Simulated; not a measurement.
Records of electronic-structure calculations.

```yaml
crystal:
  lattice:
    - [4.677, 0.0, 0.0]
    - [0.0, 4.677, 0.0]
    - [0.0, 0.0, 4.677]
  atoms:
    - { symbol: Sm, position: [0.0, 0.0, 0.0], spin: 5.0 }
    - { symbol: Sn, position: [0.5, 0.5, 0.0] }
    - { symbol: Sn, position: [0.5, 0.0, 0.5] }
    - { symbol: Sn, position: [0.0, 0.5, 0.5] }
magnetization:
  spin_polarized: true
kpoints:
  mp_grid: { grid: [8, 8, 8] }
  band_path:
    path:
      - [[0.0, 0.0, 0.0], [0.0, 0.5, 0.0], [0.5, 0.5, 0.0], [0.0, 0.0, 0.0], [0.5, 0.5, 0.5], [0.0, 0.5, 0.0]]
      - [[0.5, 0.5, 0.5], [0.5, 0.5, 0.0]]
    npoints: 8
scf:
  occupations: { method: fermi_dirac, width: 0.05 }
  n_extra_bands: 10
hamiltonian:
  xc: lda
  pseudopotentials: { kind: paw }
  hubbard: [{ species: Sm, l: f, u_eff: 6 }]
output:
  forces: true
  stress: true
  dos:
    projected: true
    de: 0.05
    e_range: [-30, 12]
    nscf_kmesh: { grid: [10, 10, 10] }
  fatbands: true
  eigenstates:
    kpoints:
      - [0.0, 0.0, 0.0]
      - [0.0, 0.08333333, 0.0]
      - [0.0, 0.16666667, 0.0]
      - [0.0, 0.25, 0.0]
      - [0.0, 0.33333333, 0.0]
      - [0.0, 0.41666667, 0.0]
      # [... 44 more points ...]
      - [0.16666667, 0.0, 0.0]
      - [0.08333333, 0.0, 0.0]
    e_range: [-9.0, 4.0]
    unfold: { supercell_matrix: [[-1, 1, 1], [1, -1, 1], [1, 1, -1]] }
# title: SmSn3: spectral function in the small cell's zone
# method: DFT, LDA+U, plane-wave PAW, default files, scalar-relativistic
# program: unnamed code
# settings: cutoff 420 eV, 8×8×8 k-mesh, Fermi-Dirac occupations, smearing width 0.05 eV, collinear spin, photon energies (21.2, 40.8, 1253.6, 1486.7, 5950) eV, gaussian fwhm 0.3 eV, lorentzian fwhm at zero 0.2 eV, sample temperature 20 K, light linear, analyser angle 54.7 deg from the beam (unpolarised) or the polarisation (linear), emission gaussian fwhm 0.3 eV, DOS k mesh 10×10×10, DOS method tetrahedron, spectral half width 0.08 eV, supercell matrix ([-1, 1, 1], [1, -1, 1], [1, 1, -1]), primitive lattice ([0.0, 2.3385, 2.3385], [2.3385, 0.0, 2.3385], [2.3385, 2.3385, 0.0]) Å, paw, starting moments 5 0 0 0 μB
# cost: 1 run, 67 s in all on 4 threads of Arm Neoverse V2, shared host (the runs of this entry)
# notes: In doubt: a part-filled 4f shell, where there is one, can sit in one of many states, so energies may not be the lowest and differences between runs may mislead; derivatives with an open 4f shell can jump between states, which bears on forces and vibrations. The run is spin-polarised, with a total moment of 5.98 μB a cell (absolute 6.05). The program’s warnings: filled band counts differ across k points, given moment on shells and open shell order search. At 1486.7 eV the valence spectrum has its highest listed peak within 13 eV at 1.8 eV (Sm 4f), and the deeper Sn 4d line at 21.2 eV is higher still (without the spin–orbit splitting that a measurement shows). Band theory can’t give the multiplets or the screened and unscreened peaks that open f shells show in photoemission, so the f part is a rough guide. Spin–orbit coupling is left out, which matters for the heavy atoms here.
# least gap of the main run, on its meshes and path: under 0.05 eV or none
# weight of the stored levels near the edges (6 eV each way at most) held by levels of under half a state: 79 %, in 18.3 levels a point
# strongest listed peak within 13 eV of the zero, at 1486.7 eV: 1.8 eV binding, mostly Sm 4f
# strongest listed peak within 13 eV of the zero, at 21.2 eV: 1.8 eV binding, led by Sm 4f
# Sm 4f centre of the filled part: -1.76 eV (5.9 states an atom)
```

[Logs are printed without paths, hosts, clocks, repeated set-up lines and the standing remarks that a program may print on its own settings, such as how far it seeks lower states.]

[Hosts, paths, dates, database ids (printed as entryN), source tags and the programs' standing remarks are cut or masked in the printed files.]

[Maps of the electrostatic potential energy from the program leave out the sawtooth potential of an applied field or a dipole correction, so their vacuum need not be flat; work functions include it.]
